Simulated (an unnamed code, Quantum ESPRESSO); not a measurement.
**HoIO (P4/nmm): what goes wrong in a phonon run**

Aim: a sound run on HoIO (P4/nmm), then inputs with one fault each.

Main program and level: Quantum ESPRESSO 7.5; DFT PBEsol, scalar-relativistic, plane waves, PseudoDojo norm-conserving, 4f in core pseudopotentials.

## Step 1: Starting point

It takes space group P4/nmm (No. 129, tetragonal). The conventional cell has a = 3.854 Å, b = 3.854 Å, c = 9.229 Å, α = 90.00°, β = 90.00°, γ = 90.00°. Nearest to Ho lie 4 O at 2.21 Å and 5 I at 3.31 to 4.03 Å and 8 Ho at 3.47 to 3.85 Å. Nearest to I lie 5 Ho at 3.31 to 4.03 Å. O has 4 Ho at 2.21 Å nearest. Farther neighbours and most contacts between anions are not listed.

## Step 2: Self-consistent run for the response

The response is built on this ground state, so it is converged far tighter than an energy would need. With a gap, occupations are fixed, which also allows the response to an electric field.

scf.in

```
&control
   calculation = 'scf'
   prefix = 'x'
   outdir = './tmp'
   pseudo_dir = './pseudo'
   tprnfor = .true.
   tstress = .true.
/
&system
   ibrav = 6
   celldm(1) = 7.28370015
   celldm(3) = 2.39442767
   nat = 6
   ntyp = 3
   ecutwfc = 72.0
   input_dft = 'pbesol'
   occupations = 'fixed'
   nbnd = 26
/
&electrons
   conv_thr = 1.0d-12
   mixing_beta = 0.7
   electron_maxstep = 100
/
ATOMIC_SPECIES
 Ho    164.9303  Ho.upf
 I     126.9045  I.upf
 O      15.9990  O.upf
ATOMIC_POSITIONS crystal
 Ho     0.500000000   0.000000000   0.883803683
 Ho     0.000000000   0.500000000   0.116196317
 I      0.500000000   0.000000000   0.320333648
 I      0.000000000   0.500000000   0.679666352
 O      0.500000000   0.500000000   0.000000000
 O      0.000000000   0.000000000   0.000000000
K_POINTS automatic
 6 6 2 0 0 0
```

Command:

```
OMP_NUM_THREADS=1 mpirun -n 8 pw.x -nk 8 -in scf.in > scf.out
```

The program printed:

```text
[banners, grids, parts of the stress and lines that vanish by symmetry left out]
Program PWSCF v.7.5
     IMPORTANT: XC functional enforced from input :
     Exchange-correlation= PBESOL
                           (   1   4  10   8   0   0   0)
[...]
kinetic-energy cutoff     =      72.0000  Ry
     charge density cutoff     =     288.0000  Ry
     scf convergence threshold =      1.0E-12
[...]
Exchange-correlation= PBESOL
                           (   1   4  10   8   0   0   0)
[...]
16 Sym. Ops., with inversion, found ( 8 have fractional translation)
[...]
number of k points=    20
[...]
End of self-consistent calculation
[...]
highest occupied, lowest unoccupied level (ev):     7.1030   10.4567
!    total energy              =    -294.85906567 Ry
[...]
convergence has been achieved in  16 iterations
[...]
atom    1 type  1   force =     0.00000000    0.00000000   -0.00002084
     atom    2 type  1   force =     0.00000000    0.00000000    0.00002084
     atom    3 type  2   force =     0.00000000    0.00000000   -0.00001613
     atom    4 type  2   force =     0.00000000    0.00000000    0.00001613
     atom    5 type  3   force =     0.00000000    0.00000000    0.00000000
     atom    6 type  3   force =     0.00000000    0.00000000    0.00000000
     Total force =     0.000037     Total SCF correction =     0.000002
[...]
total   stress  (Ry/bohr**3)                   (kbar)     P=       -1.00
[...]
XML data file, charge density, pseudopotentials, collected wavefunctions

   JOB DONE.
```

Wall time 20 s (8 MPI ranks of Arm Neoverse V2, shared host).

Numbers from this step:

| Property | Result |
| --- | --- |
| volume per atom | 22.85 Å³ |
| pressure | -0.09967 GPa |
| gap on the k-mesh | 3.354 eV |

The cell stands at -0.100 GPa, close enough for phonons.

## Step 3: Zone-centre response

At q = 0 one unit cell holds all displacements; symmetry groups them into irreducible representations that are solved one by one. The response to a field gives ε∞ and the Born charges, which polar modes need.

ph.in

```
phonons
&inputph
   prefix = 'x'
   outdir = './tmp'
   fildyn = 'g.dyn'
   tr2_ph = 1.0d-18
   epsil = .true.
/
0.000000000 0.000000000 0.000000000
```

Command:

```
OMP_NUM_THREADS=1 mpirun -n 8 ph.x -nk 8 -in ph.in > ph.out
```

The program printed:

```text
[banners, grids, parts of the stress and lines that vanish by symmetry left out]
[banner, memory and clock lines left out]
Program PHONON v.7.5

     ./tmp/x.save/

     IMPORTANT: XC functional enforced from input :
     Exchange-correlation= PBESOL
                           (   1   4  10   8   0   0   0)
     Any further DFT definition will be discarded
     Please, verify this is what you really want

     G-vector sticks info

     Check: negative core charge=   -0.000001
     Reading collected, re-writing distributed wavefunctions in ./tmp/

     Number and degeneracy of irreps per q-point
       N         xq(1)         xq(2)         xq(3)   N irreps
       1   0.000000000   0.000000000   0.000000000      12
        1   1   1   2   2   2   1   1   1   2   2   2

     Calculation of q =    0.0000000   0.0000000   0.0000000

     phonons

     bravais-lattice index     =            6
     lattice parameter (alat)  =       7.2837  a.u.
     unit-cell volume          =     925.2475 (a.u.)^3
     number of atoms/cell      =            6
     number of atomic types    =            3
     kinetic-energy cut-off    =      72.0000  Ry
     charge density cut-off    =     288.0000  Ry
     convergence threshold     =      1.0E-18
     beta                      =       0.7000
     number of iterations used =            4
     Exchange-correlation= PBESOL
                           (   1   4  10   8   0   0   0)

     celldm(1)=    7.28370  celldm(2)=    0.00000  celldm(3)=    2.39443
     celldm(4)=    0.00000  celldm(5)=    0.00000  celldm(6)=    0.00000

     crystal axes: (cart. coord. in units of alat)
               a(1) = (  1.0000  0.0000  0.0000 )
               a(2) = (  0.0000  1.0000  0.0000 )
               a(3) = (  0.0000  0.0000  2.3944 )

     reciprocal axes: (cart. coord. in units 2 pi/alat)
               b(1) = (  1.0000  0.0000  0.0000 )
               b(2) = (  0.0000  1.0000  0.0000 )
               b(3) = (  0.0000  0.0000  0.4176 )

     Atoms inside the unit cell:

     Cartesian axes

     site n.  atom      mass           positions (alat units)
        1  Ho    164.9303   tau(    1) = (    0.50000    0.00000    2.11620  )
        2  Ho    164.9303   tau(    2) = (    0.00000    0.50000    0.27822  )
        3  I     126.9045   tau(    3) = (    0.50000    0.00000    0.76702  )
        4  I     126.9045   tau(    4) = (    0.00000    0.50000    1.62741  )
        5  O      15.9990   tau(    5) = (    0.50000    0.50000    0.00000  )
        6  O      15.9990   tau(    6) = (    0.00000    0.00000    0.00000  )

     Computing dynamical matrix for
                    q = (   0.0000000   0.0000000   0.0000000 )

     17 Sym.Ops. (with q -> -q+G )

     G cutoff =  387.0231  (  76279 G-vectors)     FFT grid: ( 40, 40, 96)
     number of k points=    20
                       cart. coord. in units 2pi/alat
        k(    1) = (   0.0000000   0.0000000   0.0000000), wk =   0.0277778
        k(    2) = (   0.0000000   0.0000000  -0.2088182), wk =   0.0277778
        k(    3) = (   0.0000000   0.1666667   0.0000000), wk =   0.1111111
        [... further k-points left out ...]

     PseudoPot. # 1 for Ho read from file:
     ./pseudo/Ho.upf
     Pseudo is Norm-conserving + core correction, Zval = 11.0

     PseudoPot. # 2 for I  read from file:
     ./pseudo/I.upf
     Pseudo is Norm-conserving + core correction, Zval =  7.0

     PseudoPot. # 3 for O  read from file:
     ./pseudo/O.upf
     Pseudo is Norm-conserving + core correction, Zval =  6.0

     Mode symmetry, D_4h(4/mmm) point group:

     Electric field:
     Dielectric constant
     Born effective charges as d Force / d E

     Atomic displacements:
     There are   12 irreducible representations

     Representation     1      1 modes -  To be done

     Representation     2      1 modes -  To be done

     Representation     3      1 modes -  To be done

     Representation     4      2 modes -  To be done

[...]
Representation    11      2 modes -  To be done

     Representation    12      2 modes -  To be done

     Alpha used in Ewald sum =   2.6000

     Electric Fields Calculation

      thresh= 1.000E-02 alpha_mix =  0.700 |ddv_scf|^2 =  9.113E-07

      [... iterations left out ...]
      thresh= 1.731E-10 alpha_mix =  0.700 |ddv_scf|^2 =  3.344E-19

     End of electric fields calculation

          Dielectric constant in cartesian axis

          (       5.337834148       0.000000000       0.000000000 )
          (       0.000000000       5.337834148       0.000000000 )
          (       0.000000000       0.000000000       4.305591974 )

          Effective charges (d Force / dE) in cartesian axis without acoustic sum rule applied (asr)

           atom    1  Ho    Mean Z*:        3.86503
      Ex  (        4.34305        0.00000        0.00000 )
      Ey  (        0.00000        4.34305        0.00000 )
      Ez  (        0.00000        0.00000        2.90899 )
           atom    2  Ho    Mean Z*:        3.86503
      Ex  (        4.34305        0.00000        0.00000 )
      Ey  (        0.00000        4.34305        0.00000 )
      Ez  (        0.00000        0.00000        2.90899 )
           atom    3  I     Mean Z*:       -1.22399
      Ex  (       -1.47075        0.00000        0.00000 )
      Ey  (        0.00000       -1.47075        0.00000 )
      Ez  (        0.00000        0.00000       -0.73048 )
           atom    4  I     Mean Z*:       -1.22399
      Ex  (       -1.47075        0.00000        0.00000 )
      Ey  (        0.00000       -1.47075        0.00000 )
      Ez  (        0.00000        0.00000       -0.73048 )
           atom    5  O     Mean Z*:       -2.68213
      Ex  (       -2.93071        0.00000        0.00000 )
      Ey  (        0.00000       -2.93071        0.00000 )
      Ez  (        0.00000        0.00000       -2.18499 )
           atom    6  O     Mean Z*:       -2.68213
      Ex  (       -2.93071        0.00000        0.00000 )
      Ey  (        0.00000       -2.93071        0.00000 )
      Ez  (        0.00000        0.00000       -2.18499 )

          Effective charges Sum: Mean:       -0.08218
             -0.11680        0.00000        0.00000
              0.00000       -0.11680        0.00000
              0.00000        0.00000       -0.01296

          Effective charges (d Force / dE) in cartesian axis with asr applied:
           atom    1  Ho    Mean Z*:        3.87873
      E*x (        4.36252        0.00000        0.00000 )
      E*y (        0.00000        4.36252        0.00000 )
      E*z (        0.00000        0.00000        2.91115 )
           atom    2  Ho    Mean Z*:        3.87873
      E*x (        4.36252        0.00000        0.00000 )
      E*y (        0.00000        4.36252        0.00000 )
      E*z (        0.00000        0.00000        2.91115 )
           atom    3  I     Mean Z*:       -1.21029
      E*x (       -1.45128        0.00000        0.00000 )
      E*y (        0.00000       -1.45128        0.00000 )
      E*z (        0.00000        0.00000       -0.72832 )
           atom    4  I     Mean Z*:       -1.21029
      E*x (       -1.45128        0.00000        0.00000 )
      E*y (        0.00000       -1.45128        0.00000 )
      E*z (        0.00000        0.00000       -0.72832 )
           atom    5  O     Mean Z*:       -2.66844
[...]
atom    6  O     Mean Z*:       -2.66844
[...]
Representation #   1 mode #   1

     Self-consistent Calculation

      thresh= 1.000E-02 alpha_mix =  0.700 |ddv_scf|^2 =  2.620E-05

      [... iterations left out ...]
      thresh= 1.829E-10 alpha_mix =  0.700 |ddv_scf|^2 =  1.053E-19

     End of self-consistent calculation

     Convergence has been achieved

     Representation #   2 mode #   2

     Self-consistent Calculation

[...]
[... iterations left out ...]
[...]
End of self-consistent calculation

     Convergence has been achieved

     Representation #   3 mode #   3

     Self-consistent Calculation

[...]
[... iterations left out ...]
[...]
End of self-consistent calculation

     Convergence has been achieved

     Representation #   4 modes #   4   5

     Self-consistent Calculation

[...]
End of self-consistent calculation

     Convergence has been achieved

     Representation #   5 modes #   6   7

[...]
Convergence has been achieved

     Representation #   6 modes #   8   9

[...]
Convergence has been achieved

     Representation #   7 mode #  10

[...]
Convergence has been achieved

     Representation #   8 mode #  11

[...]
Convergence has been achieved

     Representation #   9 mode #  12

[...]
Convergence has been achieved

     Representation #  10 modes #  13  14

[...]
Convergence has been achieved

     Representation #  11 modes #  15  16

     Self-consistent Calculation

[...]
[... iterations left out ...]
[...]
End of self-consistent calculation

     Convergence has been achieved

     Representation #  12 modes #  17  18

     Self-consistent Calculation

      thresh= 1.000E-02 alpha_mix =  0.700 |ddv_scf|^2 =  2.052E-07

      [... iterations left out ...]
      thresh= 5.048E-10 alpha_mix =  0.700 |ddv_scf|^2 =  3.276E-19

     End of self-consistent calculation

     Convergence has been achieved

     Number of q in the star =    1
     List of q in the star:
          1   0.000000000   0.000000000   0.000000000

          Dielectric constant in cartesian axis

          (       5.337834148       0.000000000       0.000000000 )
          (       0.000000000       5.337834148       0.000000000 )
          (       0.000000000       0.000000000       4.305591974 )

          Effective charges (d Force / dE) in cartesian axis without acoustic sum rule applied (asr)

           atom    1  Ho    Mean Z*:        3.86503
      Ex  (        4.34305        0.00000        0.00000 )
      Ey  (        0.00000        4.34305        0.00000 )
      Ez  (        0.00000        0.00000        2.90899 )
           atom    2  Ho    Mean Z*:        3.86503
      Ex  (        4.34305        0.00000        0.00000 )
      Ey  (        0.00000        4.34305        0.00000 )
      Ez  (        0.00000        0.00000        2.90899 )
           atom    3  I     Mean Z*:       -1.22399
      Ex  (       -1.47075        0.00000        0.00000 )
      Ey  (        0.00000       -1.47075        0.00000 )
      Ez  (        0.00000        0.00000       -0.73048 )
           atom    4  I     Mean Z*:       -1.22399
      Ex  (       -1.47075        0.00000        0.00000 )
      Ey  (        0.00000       -1.47075        0.00000 )
      Ez  (        0.00000        0.00000       -0.73048 )
           atom    5  O     Mean Z*:       -2.68213
      Ex  (       -2.93071        0.00000        0.00000 )
      Ey  (        0.00000       -2.93071        0.00000 )
      Ez  (        0.00000        0.00000       -2.18499 )
           atom    6  O     Mean Z*:       -2.68213
      Ex  (       -2.93071        0.00000        0.00000 )
      Ey  (        0.00000       -2.93071        0.00000 )
      Ez  (        0.00000        0.00000       -2.18499 )

          Effective charges Sum: Mean:       -0.08218
             -0.11680        0.00000        0.00000
              0.00000       -0.11680        0.00000
              0.00000        0.00000       -0.01296

          Effective charges (d Force / dE) in cartesian axis with asr applied:
           atom    1  Ho    Mean Z*:        3.87873
[...]
atom    2  Ho    Mean Z*:        3.87873
[...]
atom    3  I     Mean Z*:       -1.21029
[...]
atom    4  I     Mean Z*:       -1.21029
[...]
atom    5  O     Mean Z*:       -2.66844
      E*x (       -2.91124        0.00000        0.00000 )
      E*y (        0.00000       -2.91124        0.00000 )
      E*z (        0.00000        0.00000       -2.18283 )
           atom    6  O     Mean Z*:       -2.66844
      E*x (       -2.91124        0.00000        0.00000 )
      E*y (        0.00000       -2.91124        0.00000 )
      E*z (        0.00000        0.00000       -2.18283 )

     Diagonalizing the dynamical matrix

     q = (    0.000000000   0.000000000   0.000000000 )

 **************************************************************************
     freq (    1) =      -0.477713 [THz] =     -15.934807 [cm-1]
     freq (    2) =      -0.477713 [THz] =     -15.934807 [cm-1]
     freq (    3) =      -0.463477 [THz] =     -15.459941 [cm-1]
     freq (    4) =       1.574525 [THz] =      52.520487 [cm-1]
     freq (    5) =       1.574525 [THz] =      52.520487 [cm-1]
     freq (    6) =       1.821495 [THz] =      60.758517 [cm-1]
     freq (    7) =       1.821495 [THz] =      60.758517 [cm-1]
     freq (    8) =       2.744367 [THz] =      91.542218 [cm-1]
     freq (    9) =       3.368839 [THz] =     112.372369 [cm-1]
     freq (   10) =       3.598688 [THz] =     120.039312 [cm-1]
     freq (   11) =       3.598688 [THz] =     120.039312 [cm-1]
     freq (   12) =       5.431327 [THz] =     181.169560 [cm-1]
     freq (   13) =      10.684976 [THz] =     356.412420 [cm-1]
     freq (   14) =      10.684976 [THz] =     356.412420 [cm-1]
     freq (   15) =      11.073735 [THz] =     369.380032 [cm-1]
     freq (   16) =      14.904910 [THz] =     497.174298 [cm-1]
     freq (   17) =      15.441650 [THz] =     515.077995 [cm-1]
     freq (   18) =      15.441650 [THz] =     515.077995 [cm-1]
 **************************************************************************

     Mode symmetry, D_4h(4/mmm) point group:

     freq (   1-   2) =        -15.9  [cm-1]   --> E_u  X_5' M_5'  I
     freq (   3-   3) =        -15.5  [cm-1]   --> A_2u X_4' M_4'  I
     freq (   4-   5) =         52.5  [cm-1]   --> E_g  X_5  M_5   R
     freq (   6-   7) =         60.8  [cm-1]   --> E_u  X_5' M_5'  I
     freq (   8-   8) =         91.5  [cm-1]   --> A_1g X_1  M_1   R
     freq (   9-   9) =        112.4  [cm-1]   --> A_2u X_4' M_4'  I
     freq (  10-  11) =        120.0  [cm-1]   --> E_g  X_5  M_5   R
     freq (  12-  12) =        181.2  [cm-1]   --> A_1g X_1  M_1   R
     freq (  13-  14) =        356.4  [cm-1]   --> E_u  X_5' M_5'  I
     freq (  15-  15) =        369.4  [cm-1]   --> B_1g X_2  M_2   R
     freq (  16-  16) =        497.2  [cm-1]   --> A_2u X_4' M_4'  I
     freq (  17-  18) =        515.1  [cm-1]   --> E_g  X_5  M_5   R
```

The job ended after 14 min (8 MPI ranks; 1.8 h of CPU time).

Numbers from this step:

| Property | Result |
| --- | --- |
| miss of the charge sum rule | 0.1168 e |
| largest acoustic frequency at the zone centre before the sum rule | -15.93 cm⁻¹ |
| highest optical zone-centre mode (no LO-TO term) | 515.1 cm⁻¹ |
| lowest optical zone-centre mode | 52.52 cm⁻¹ |
| mean high-frequency dielectric constant | 4.994 |
| largest Born charge in size (third of the trace) | 3.865 e |

Born charge (rows field, columns displacement), before the sum rule (e), principal values of the symmetric part by kind of site:

| atom | atoms with these values | low | middle | high | mean |
| --- | --- | --- | --- | --- | --- |
| Ho1 | 2 | 2.91 | 4.34 | 4.34 | 3.86 |
| I3 | 2 | -1.47 | -1.47 | -0.73 | -1.22 |
| O5 | 2 | -2.93 | -2.93 | -2.19 | -2.68 |

In full for I3:

```
-1.47  0.00  0.00
 0.00 -1.47  0.00
 0.00  0.00 -0.73
```

High-frequency dielectric tensor:

```
5.34 0.00 0.00
0.00 5.34 0.00
0.00 0.00 4.31
```

The acoustic modes at Γ come out as far as 15.9 cm⁻¹ from zero, where they should vanish, a sizeable error of basis and grid or of the response kernel of this functional; the Born charges miss their sum rule by 0.12 e, too much: mesh or cutoff is short for the field response.

## Step 4: Self-consistent run for the response: a cutoff far too low

A fault is put into the input on purpose.

Edit scf.in of step 2 so:

```diff
@@ -14,3 +14,3 @@
    ntyp = 3
-   ecutwfc = 72.0
+   ecutwfc = 10.0
    input_dft = 'pbesol'
@@ -20,5 +20,5 @@
 &electrons
-   conv_thr = 1.0d-12
+   conv_thr = 1.0d-10
    mixing_beta = 0.7
-   electron_maxstep = 100
+   electron_maxstep = 60
 /
```

Command:

```
OMP_NUM_THREADS=1 mpirun -n 8 pw.x -nk 8 -in scf.in > scf.out
```

The program printed:

```text
[banners, grids, parts of the stress and lines that vanish by symmetry left out]
[banner, memory and clock lines left out]
Program PWSCF v.7.5

[...]
Exchange-correlation= PBESOL
                           (   1   4  10   8   0   0   0)
[...]
kinetic-energy cutoff     =      10.0000  Ry
     charge density cutoff     =      40.0000  Ry
     scf convergence threshold =      1.0E-10
[...]
Exchange-correlation= PBESOL
                           (   1   4  10   8   0   0   0)
[...]
16 Sym. Ops., with inversion, found ( 8 have fractional translation)
[...]
number of k points=    20
[...]
c_bands:  1 eigenvalues not converged
[...]
End of self-consistent calculation
[...]
highest occupied, lowest unoccupied level (ev):     8.0826   11.2677
!    total energy              =    -286.61267020 Ry
[...]
convergence has been achieved in  11 iterations
[...]
atom    1 type  1   force =     0.00000000    0.00000000   -0.26429466
     atom    2 type  1   force =     0.00000000    0.00000000    0.26429466
     atom    3 type  2   force =     0.00000000    0.00000000    0.01287382
     atom    4 type  2   force =     0.00000000    0.00000000   -0.01287382
     atom    5 type  3   force =     0.00000000    0.00000000    0.00000000
     atom    6 type  3   force =     0.00000000    0.00000000    0.00000000
     Total force =     0.374212     Total SCF correction =     0.000037
[...]
total   stress  (Ry/bohr**3)                   (kbar)     P=    -1024.21
[...]
XML data file, charge density, pseudopotentials, collected wavefunctions
```

The job ended after 1.5 s (8 MPI ranks; 11 s of CPU time).

The run ended normally, but on settings that are not sound.

The fault: a cutoff far too low; the pressure is -102.4 GPa against -0.09967 GPa in the sound run.

The basis can't describe the potentials; the cutoff belongs at or above the value recommended for the files.

## Step 5: What came out

* A cutoff far too low (pw.x): ran to the end; the pressure is -102.4 GPa against -0.09967 GPa in the sound run

It runs on without an error for a cutoff far too low; there the results, not the exit status, have to be read.

[Host names and launcher messages were left out of these logs when they were recorded.]

[Logs are printed without paths, hosts, clocks, repeated set-up lines and the standing remarks that a program may print on its own settings, such as how far it seeks lower states.]

[Hosts, paths, dates, database ids (printed as entryN), source tags and the programs' standing remarks are cut or masked in the printed files.]
